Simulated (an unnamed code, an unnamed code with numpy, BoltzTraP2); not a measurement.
# Cu3N: band edges, effective masses and transport, part 2 of 3

Wanted: the gap, valleys, effective masses and constant-relaxation-time transport of Cu3N.

unnamed code; DFT PBE, scalar-relativistic, plane waves, PAW.

So far, gap on the ground-state mesh (eV): step 2 (a first look on a coarse mesh) 0.165; step 3 (relaxing cell and atoms, k-mesh 10×10×10, smearing width 0.01 eV) 0.223. The relaxed cell has a = 3.827 Å (conventional setting).

The database entry behind the starting cell differs from later determinations by our own check (0.1 to 0.3 % short, probably kX units), so it need not match the best structure at ambient conditions.

### Step 6. Curvature at the band edges

Central differences along 13 directions give the curvature at each extremum. Two step lengths are used, which the caption names.

input.yaml

```yaml
crystal:
  lattice:
    - [3.8272904701, 0.0, 0.0]
    - [0.0, 3.8272904701, 0.0]
    - [0.0, 0.0, 3.8272904701]
  atoms:
    - { symbol: Cu, position: [0.5, 0.0, 0.0] }
    - { symbol: Cu, position: [0.0, 0.5, 0.0] }
    - { symbol: Cu, position: [0.0, 0.0, 0.5] }
    - { symbol: "N", position: [0.0, 0.0, 0.0] }
kpoints:
  mp_grid: { grid: [10, 10, 10] }
hamiltonian:
  xc: pbe
scf:
  occupations: { method: gaussian, width: 0.01 }
  n_extra_bands: 10
output:
  eigenvalues: true
  eigenstates:
    kpoints:
      - [0.0, -0.5, -0.5]
      - [0.004873058, -0.5, -0.5]
      - [0.0, -0.495126942, -0.5]
      - [0.0, -0.5, -0.495126942]
      - [0.003445772, -0.496554228, -0.5]
      - [0.003445772, -0.503445772, -0.5]
      - [0.003445772, -0.5, -0.496554228]
      - [0.003445772, -0.5, -0.503445772]
      [... 151 more points cut here ...]
checkpoint:
  read: start.run
  write: ck
  compress: false
  write_wavefunctions: false
  write_every: 100000
```

The run is started by

```sh
> dft run input.yaml --threads 2 --pin off --max-ram 5120MiB --backend cpu --events-out ev --progress --plain --runs-dir out
```

Numbers of over 12 decimals in the logs are rounded to 6 here.

What it wrote:

```text
[...]
Crystal: 4 atoms, lattice volume = 56.063 Å³
Basis set: ecut = 420 eV, 1045 PW (Γ)
Bands: 41, of which v1, the nominal top of the filled ones, is band 31 counted from 1 (30 counted from 0)
Symmetry: 48 space group operations
[...]
k-points: 56 of 1000
[...]
SCF iter   2: F=-20258.334915 eV  HF=-20258.334915 eV  |F-HF|=4.91e-10  |Δ(HF+E_count)|=   4.86e-8  Δρ=2.26e-6  dr2=7.30e-10  ethr=6.52e-12  ⟨swp⟩=4.6  Hψ=7527  notcnv=0
SCF 1 converged in 2 iterations: F = -20258.334915 eV  dr2 = 7.30e-10
[...]
SCF converged after 2 iterations
Free energy (F): -20258.334915 eV
[...]
Internal energy: -20258.334915 eV  (E = F + TS)
E sigma→0 (E₀):  -20258.334915 eV
Fermi energy:    11.110753 eV
[...]
--- Band table (eV; the first three rows and the last of 56) ---
  k-point 0: bands = [... 27 lower, 9.2193, 9.2193, 9.2193, 9.2675, 11.9684, 16.2130, 16.2130, 17.5522, ... 6 higher]
  k-point 1: bands = [... 27 lower, 9.2194, 9.2430, 9.2465, 9.2465, 12.0850, 15.7111, 16.2725, 17.5998, ... 6 higher]
  k-point 2: bands = [... 27 lower, 9.1714, 9.2195, 9.3284, 9.3284, 12.3454, 14.9927, 16.4565, 17.7318, ... 6 higher]
  k-point 55: bands = [... 27 lower, 9.1822, 10.9992, 10.9992, 10.9992, 11.8236, 11.8236, 11.8236, 17.1472, ... 6 higher]
```

Wall time 9.7 s (2 threads of Arm Neoverse V2, shared host); peak memory 0.4 GiB.

Numbers from this step:

```yaml
gap: 0.2231 eV
least_direct_gap_at_the_extrema: 0.8244 eV
```

Principal masses from central differences at 0.008 and 0.03 1/Å; none where several bands meet, where no mass tensor could be fitted or where the gap at the point is too small for a parabola. Band extrema:

```csv
band,point,k1,k2,k3,valleys in the zone,degeneracy,E - E_VBM (eV),direct gap there (eV),m1 (m_e),m2 (m_e),m3 (m_e),DOS mass of one valley (m_e),conductivity mass (m_e),non-parabolicity (1/eV)
conduction,M,0,-0.5,-0.5,3,1,0.2231,0.8964,0.147,0.147,2.42,0.375,0.214,-
conduction,Γ,0,0,0,1,1,0.9692,2.701,0.835,0.835,0.835,0.835,0.835,-
valence,R,-0.5,-0.5,-0.5,1,3,0,0.8244,-,-,-,-,-,-
```

Cartesian directions of the cell. Directional masses, by row:

```
      band  point  branch from the edge  offset from the edge (eV)  m along 100 (m_e)  m along 010 (m_e)  m along 001 (m_e)  m along 110 (m_e)  m along 101 (m_e)  m along 011 (m_e)  m along 111 (m_e)
conduction      M                     1                          0               2.43              0.147              0.147              0.278              0.278              0.147              0.214
conduction      Γ                     1                          0              0.835              0.835              0.835              0.835              0.835              0.835              0.834
   valence      R                     1                          0               2.11               2.11               2.11               3.98               3.98               3.98              0.381
   valence      R                     2                          0              0.136              0.136              0.136              0.136              0.136              0.136              0.381
   valence      R                     3                          0              0.136              0.136              0.136              0.132              0.132              0.132                0.1
```

Band alignment, in eV, zero at the valence-band maximum:

```csv
,energy (eV)
conduction M,0.22
conduction Γ,0.97
valence R,0.00
valence R,0.00
valence R,0.00
```

The refined gap is 0.223 eV, within a few meV of the value on the ground-state mesh. The valence top is threefold here, which spin–orbit coupling would split.

### Step 7. Boltzmann transport at constant relaxation time

Boltzmann transport with one relaxation time: doping only moves the chemical potential, and τ drops out of the Seebeck and Hall coefficients.

This step: DFT PBE, scalar-relativistic, plane waves, PAW (unnamed code with numpy post-processing).

This step gave:

```yaml
hole_density_of_states_mass_at_300_k: 2.18 m_e, all valleys
electron_density_of_states_mass_at_300_k: 0.806 m_e, all valleys; rough where light
gap_used: 0.2231 eV
```

Rigid bands, constant relaxation time; rows that the mesh does not resolve are left out; x, y and z agree. Transport, by row, the first 40 of 47 rows:

```
T (K)  doping (cm^-3, + holes)  mu - E_VBM (eV)  S x (uV/K)  sigma/tau x (1/(Ω m s))  kappa_e/tau x (W/(m K s))  S² sigma/tau x (W/(m K² s))  R_H, B along z (cm³/C)  Lorenz number (1e-8 V²/K²)  conductivity mass (m_e)  minority/majority carriers  mean S with tau ~ 1/DOS (uV/K)
  300                 -1.00e21           0.6342       -25.6                  9.92e19                    7.11e14                      6.50e10                  -0.005                        2.39                    0.284                    1.80e-12                           -10.1
  300                 -3.00e20           0.4153       -53.8                  3.34e19                    2.32e14                      9.68e10                 -0.0166                        2.31                    0.253                     2.80e-8                           -33.2
  300                 -1.00e20           0.3124      -102.9                  1.17e19                    7.50e13                      1.24e11                 -0.0498                        2.13                     0.24                     4.60e-6                           -71.9
  300                 -1.00e19           0.2126      -269.3                  1.22e18                    7.14e12                      8.84e10                  -0.494                        1.95                    0.232                      0.0022                          -229.3
  300                 -3.00e18           0.1787        -360                  3.78e17                    3.26e12                      4.90e10                   -1.58                        2.87                    0.229                       0.026                          -324.6
  300                 -1.00e18           0.1537      -391.5                  1.55e17                    3.82e12                      2.38e10                   -3.65                         8.2                        -                        0.17                          -392.3
  300                 -1.00e17           0.1335      -287.1                  8.49e16                    5.94e12                       7.00e9                   -5.37                        23.3                        -                        0.82                          -410.8
  300                  1.00e17           0.1284      -223.3                  7.64e16                    6.52e12                       3.81e9                   -5.28                        28.5                        -                        0.82                          -400.8
  300                  1.00e18           0.1084       134.8                  6.94e16                    7.09e12                       1.26e9                   -1.82                          34                        -                        0.18                            -240
  300                  3.00e18            0.084       395.7                  1.20e17                    4.49e12                      1.89e10                   0.794                        12.4                    0.721                       0.027                           148.2
  300                  1.00e19           0.0527       383.9                  3.62e17                    3.14e12                      5.34e10                   0.419                        2.89                    0.779                      0.0025                           303.8
  300                  3.00e19            0.022       299.3                  1.08e18                    6.09e12                      9.70e10                    0.14                        1.88                    0.781                     2.50e-4                           242.4
  300                  1.00e20          -0.0171       201.2                  3.62e18                    1.97e13                      1.46e11                  0.0374                        1.82                    0.779                     1.70e-5                           147.1
  300                  3.00e20          -0.0649         122                  1.03e19                    5.94e13                      1.54e11                  0.0108                        1.92                    0.819                     8.80e-7                            75.6
  300                  1.00e21          -0.1494        57.9                  2.80e19                    1.86e14                      9.38e10                 0.00496                        2.22                     1.01                     1.00e-8                            29.9
  600                 -1.00e21            0.627       -51.2                  9.78e19                    1.37e15                      2.57e11                -0.00502                        2.33                    0.288                     1.30e-6                           -22.4
  600                 -3.00e20           0.4037      -101.5                  3.28e19                    4.20e14                      3.38e11                 -0.0167                        2.13                    0.258                     3.30e-4                           -66.7
  600                 -1.00e20           0.2893      -169.7                  1.15e19                    1.48e14                      3.32e11                 -0.0493                        2.14                    0.247                       0.009                          -129.8
  600                 -3.00e19           0.2117      -230.4                  4.08e18                    9.48e13                      2.16e11                  -0.136                        3.88                        -                        0.12                          -205.9
  600                 -1.00e19           0.1744      -219.3                  2.39e18                    1.16e14                      1.15e11                   -0.21                        8.11                        -                        0.45                          -242.2
  600                 -3.00e18           0.1593      -188.8                  1.99e18                    1.32e14                      7.08e10                  -0.229                        11.1                        -                        0.79                          -250.8
  600                 -1.00e18            0.155        -176                  1.90e18                    1.37e14                      5.87e10                  -0.231                          12                        -                        0.92                            -252
  600                 -1.00e17            0.153      -169.6                  1.86e18                    1.39e14                      5.34e10                  -0.231                        12.5                        -                        0.99                          -252.3
  600                  1.00e17           0.1526      -168.1                  1.85e18                    1.39e14                      5.22e10                  -0.231                        12.6                        -                        0.99                          -252.3
  600                  1.00e18           0.1506      -161.3                  1.81e18                    1.41e14                      4.72e10                  -0.231                          13                        -                        0.92                          -252.4
  600                  3.00e18           0.1464      -144.8                  1.74e18                    1.46e14                      3.66e10                  -0.228                        13.9                        -                        0.79                            -252
  600                  1.00e19           0.1319       -76.7                  1.59e18                    1.58e14                       9.34e9                  -0.199                        16.6                        -                        0.46                          -243.3
  600                  3.00e19           0.0986         109                  1.63e18                    1.54e14                      1.93e10                 -0.0619                        15.8                        -                        0.13                          -162.3
  600                  1.00e20           0.0385         241                  3.32e18                    9.73e13                      1.93e11                  0.0301                        4.88                    0.862                       0.015                            81.6
  600                  3.00e20          -0.0304       191.5                  8.98e18                    1.14e14                      3.29e11                  0.0149                        2.12                    0.943                      0.0013                           123.3
  600                  1.00e21          -0.1325       113.5                  2.60e19                    3.16e14                      3.35e11                  0.0062                        2.03                     1.08                     5.40e-5                            67.3
  900                 -1.00e21            0.615       -75.8                  9.61e19                    1.93e15                      5.52e11                -0.00503                        2.23                    0.293                     1.70e-4                           -36.4
  900                 -3.00e20            0.384      -137.6                  3.23e19                    6.37e14                      6.13e11                 -0.0165                        2.19                    0.264                       0.011                           -95.6
  900                 -1.00e20           0.2645      -185.8                  1.32e19                    4.12e14                      4.54e11                 -0.0402                        3.48                        -                        0.14                          -156.9
  900                 -3.00e19           0.2049      -177.1                  7.98e18                    4.79e14                      2.50e11                 -0.0595                        6.66                        -                        0.53                          -190.9
  900                 -1.00e19           0.1867      -158.9                  6.97e18                    5.20e14                      1.76e11                 -0.0631                        8.29                        -                        0.81                          -198.6
  900                 -3.00e18           0.1804      -150.2                  6.68e18                    5.36e14                      1.51e11                 -0.0636                        8.91                        -                        0.94                          -200.7
  900                 -1.00e18           0.1786      -147.5                  6.60e18                    5.40e14                      1.44e11                 -0.0637                        9.09                        -                        0.98                          -201.2
  900                 -1.00e17           0.1778      -146.2                  6.57e18                    5.42e14                      1.40e11                 -0.0637                        9.17                        -                           1                          -201.4
  900                  1.00e17           0.1776      -145.9                  6.56e18                    5.42e14                      1.40e11                 -0.0637                        9.19                        -                           1                          -201.5
```

Mean of the diagonal. The Seebeck coefficient by p-type doping:

| p-type doping (cm^-3) | 300 K (μV/K) | 600 K (μV/K) | 900 K (μV/K) |
| --- | --- | --- | --- |
| 1.0e17 | -223 | -168 | -146 |
| 1.0e18 | 135 | -161 | -145 |
| 3.0e18 | 396 | -145 | -142 |
| 1.0e19 | 384 | -76.7 | -131 |
| 3.0e19 | 299 | 109 | -93.4 |
| 1.0e20 | 201 | 241 | 49.3 |
| 3.0e20 | 122 | 192 | 184 |
| 1.0e21 | 57.9 | 114 | 152 |

Density of states against energy, zero at the valence-band maximum; read off at these points:

```csv
energy (eV),density of states (states/eV/cell)
-1.50,2.17
-1.40,3.53
-1.30,4.77
-1.20,5.06
-1.10,5.99
-1.06,6.92
-1.00,4.13
-0.90,3.00
-0.80,2.60
-0.70,2.39
-0.60,1.86
-0.50,1.51
-0.40,1.25
-0.30,0.992
-0.20,0.765
-0.10,0.502
0.00,0.055
0.10,0
0.20,0
0.30,0.0790
0.40,0.159
0.50,0.155
0.60,0.221
0.70,0.249
0.80,0.34
0.90,0.396
1.00,0.51
1.10,0.559
1.20,0.736
1.30,0.729
1.40,0.815
1.50,0.863
1.60,1.37
1.70,1.40
```

The hot, lightly doped rows show conduction by both carriers. Its onset is set by the gap, which a semilocal level does not get right.

Settings: bands on 16×16×16 points, 1115 star functions (5 a point), sums on 96×96×96; no shift of the gap.

The thermal density-of-states mass of electrons, 0.81 mₑ, agrees with 0.78 mₑ from the curvature and the valley count.

(Continued in part 3 of 3.)

[Launcher and loader lines and one remark on files are left out of these logs.]

[Logs are printed without paths, hosts, clocks, repeated set-up lines and the standing remarks that a program may print on its own settings, such as how far it seeks lower states.]

[Hosts, paths, dates, database ids (printed as entryN), source tags and the programs' standing remarks are cut or masked in the printed files.]
